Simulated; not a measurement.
# ReS2 (P-1): the dielectric response by several routes, part 2 of 2

Wanted: ε∞ of ReS2 (P-1) from perturbation theory, a sum over states and the RPA step of G0W0, with cost.

Linear response on LDA, plane waves, PAW. Known limits of the many-body steps: not at the basis limit; no spin polarisation; d states lean on the start; no spin-orbit coupling.

So far. Step 2 (Response to a homogeneous field): One over ε∞ averages 0.10, well under the quarter of exact exchange in PBE0, which by this rule of thumb may open the gap too far. Step 3 (Independent-particle spectrum): The sum gives ε∞ = 16.75, 16.60 and 9.85 without local fields.

## Step 4: RPA screening from the G0W0 run

Now the one-shot GW correction: screening in the RPA, then the self-energy of the levels asked for.

This step: G0W0 on LDA, plane waves, PAW.

Input file input.yaml:

```yaml
crystal:
  lattice:
    - [6.2989537538, -0.0064690069, -0.0061704143]
    - [3.0875081787, 5.6095759146, 0.0084317581]
    - [0.1127224795, 3.3474890922, 12.0062549011]
  atoms:
    - { symbol: Re, position: [0.1875100552, 0.0651746713, 0.2459763082] }
    - { symbol: Re, position: [0.3124637296, 0.4347390015, 0.2540117522] }
    - { symbol: Re, position: [0.7617311051, 0.0364121193, 0.2487565415] }
    - { symbol: Re, position: [0.6875362704, 0.5652609985, 0.7459882478] }
    - { symbol: Re, position: [0.8124899448, 0.9348253287, 0.7540236918] }
    - { symbol: Re, position: [0.2617566394, 0.5364955989, 0.7487692238] }
    - { symbol: Re, position: [0.7382433606, 0.4635044011, 0.2512307762] }
    - { symbol: Re, position: [0.2382688949, 0.9635878807, 0.7512434585] }
    - { symbol: S, position: [0.9062850574, 0.7128829001, 0.1521539481] }
    - { symbol: S, position: [0.6014586977, 0.7791571105, 0.8796750014] }
    - { symbol: S, position: [0.3640404329, 0.7527485837, 0.1385838764] }
    - { symbol: S, position: [0.1446810164, 0.7217054365, 0.8943922345] }
    - { symbol: S, position: [0.355347307, 0.778372552, 0.6056207338] }
    - { symbol: S, position: [0.1359336467, 0.7471646723, 0.3614074599] }
    - { symbol: S, position: [0.6359595671, 0.2472514163, 0.8614161236] }
    - { symbol: S, position: [0.8640663533, 0.2528353277, 0.6385925401] }
    - { symbol: S, position: [0.1014236229, 0.2790804037, 0.3796592305] }
    - { symbol: S, position: [0.5936917038, 0.7870287413, 0.3478334998] }
    - { symbol: S, position: [0.0937149426, 0.2871170999, 0.8478460519] }
    - { symbol: S, position: [0.4063082962, 0.2129712587, 0.6521665002] }
    - { symbol: S, position: [0.8553189836, 0.2782945635, 0.1056077655] }
    - { symbol: S, position: [0.644652693, 0.221627448, 0.3943792662] }
    - { symbol: S, position: [0.3985413023, 0.2208428895, 0.1203249986] }
    - { symbol: S, position: [0.8985763771, 0.7209195963, 0.6203407695] }
kpoints:
  mp_grid: { grid: [4, 4, 2] }
hamiltonian:
  xc: lda
scf:
  occupations: { method: fixed }
gw:
  n_empty_bands: 1266
  ecut_chi: 120.0
  qp_bands: [v2, c2]
  qp_kpoints: band_edges
  screening: { model: contour_deformation }
```

Run with:

```console
$ dft run input.yaml --threads 32 --pin off --max-ram 82944MiB --backend cuda --events-out ev --progress --plain --runs-dir out --devices 1 --max-vram 78GiB
```

Numbers of over 12 decimals in the logs are rounded to 6 here.

Output:

```text
GPUs: using 1 of 1 available (devices: 1).
[...]
Crystal: 24 atoms, lattice volume = 424.237 Å³
Basis set: ecut = 420 eV, 8317 PW (Γ)
Bands: 132, of which v1, the nominal top of the filled ones, is band 108 counted from 1 (107 counted from 0)
Symmetry: 2 space group operations
[...]
k-points: 20 of 32
[...]
7   108     10.7913   -20.3616     1.4592   -18.8566  0.7511    10.7455    10.7455  root
     7   109     12.4550   -16.0008    -3.5702   -20.1391  0.7548    13.0284    13.0230  root
[...]
19   107     10.4682   -20.8498     1.6432   -19.1777  0.7469    10.4393    10.4393  root
    19   108     10.4682   -20.8498     1.6432   -19.1777  0.7469    10.4393    10.4393  root
    19   109     12.4555   -16.3228    -3.5247   -20.4301  0.7538    13.0436    13.0380  root
    19   110     12.4555   -16.3228    -3.5247   -20.4301  0.7538    13.0436    13.0380  root
[key lines of the parts left out:]
SCF converged after 9 iterations
Free energy (F): -98789.398263 eV
```

The job ended after 3.7 min (1 × NVIDIA GB200 (shared by 2 runs) with 32 threads of Arm Neoverse V2, shared host; peak memory 10 GiB; 9.9 min of CPU time).

Numbers from this step:

```yaml
bands_summed: 1374
rpa_eps_infinity_on_this_mesh_eigenvalues: 6.347, 14.12, 14.97
plane_waves_in_the_screening_matrix: 1261
g0w0_gap_on_the_mesh: 1.682 eV
k_of_the_valence_top: 0, 0, 0
k_of_the_conduction_bottom: 0, 0, 0
starting_gap_on_the_mesh: 1.206 eV
least_direct_g0w0_gap_on_the_computed_points: 1.682 eV
```

The gap on the mesh goes from 1.21 eV to 1.68 eV, a correction of +0.48 eV.

Mean over the mesh in bins of 0.25 1/Å. Table of static inverse dielectric function, diagonal by length of q+G:

```
length of q+G (Å⁻¹)  static inverse dielectric function, diagonal
               0.31                                         0.111
               0.54                                         0.145
               0.78                                         0.201
               1.02                                         0.266
               1.26                                         0.339
               1.51                                         0.413
               1.76                                         0.481
               2.01                                         0.545
               2.25                                         0.603
               2.50                                         0.657
               2.76                                         0.704
               3.01                                         0.744
               3.26                                         0.777
               3.50                                         0.807
               3.75                                         0.834
               4.00                                         0.858
               4.25                                         0.881
               4.50                                         0.901
               4.75                                         0.919
               5.00                                         0.934
               5.25                                         0.947
               5.50                                         0.957
```

## Step 5: The values together

Times are wall times on 1 × NVIDIA GB200 (shared by 2 runs) with 32 threads of Arm Neoverse V2, shared host, good to a factor of about two.

```csv
method,mesh,"ε∞, low",middle,high,mean,time
perturbation theory (local fields and xc kernel),4×4×2 (response on 144 points),6.56,14.48,15.31,12.12,23 s
sum over states (no local fields),4×4×2,9.85,16.60,16.75,14.40,38 s
"RPA with local fields, on the GW mesh",4×4×2,6.35,14.12,14.97,11.81,3.7 min
```

## Step 6: Results

```json
{
  "perturbation theory (local fields and xc kernel)": "6.56, 14.48, 15.31",
  "sum over states (no local fields)": "9.85, 16.60, 16.75",
  "RPA with local fields, on the GW mesh": "6.35, 14.12, 14.97"
}
```

**Reading.** Mean Born effective charge: Re1 -0.86, Re3 -0.26, S9 -0.09, S10 0.54, S11 0.22, S12 0.45 e. The ε₂ (xx) has its highest peak at 2.4 eV. The loss function (xx) has its highest peak at 23.5 eV. The sum without local fields gives 14.40 in the mean against 12.12 by perturbation theory; local fields lower ε∞ and the xc kernel gives part of it back, though the sum also carries the error of its own mesh. The RPA values on the 4×4×2 mesh average 0.98 times those of perturbation theory (means 11.81 and 12.12, which can hide unlike anisotropies). Without the xc kernel RPA should lie a little lower, and the mean does, by little. LDA usually puts the gap too low, which tends to raise ε∞. Ions are clamped, so the lattice part of the static constant is not in these numbers.

[Paths, hosts, dates, memory and timing lines, banners, echoed tables and standing remarks are left out of the program output.]

[Logs are printed without paths, hosts, clocks, repeated set-up lines and the standing remarks that a program may print on its own settings, such as how far it seeks lower states.]

[Runs of the session that timed out or met a known fault of the program may be left out.]

[Cells called generated may have been cut or substituted from an entry of the Crystallography Open Database or the Materials Project.]

[Hosts, paths, dates, database ids (printed as entryN), source tags and the programs' standing remarks are cut or masked in the printed files.]
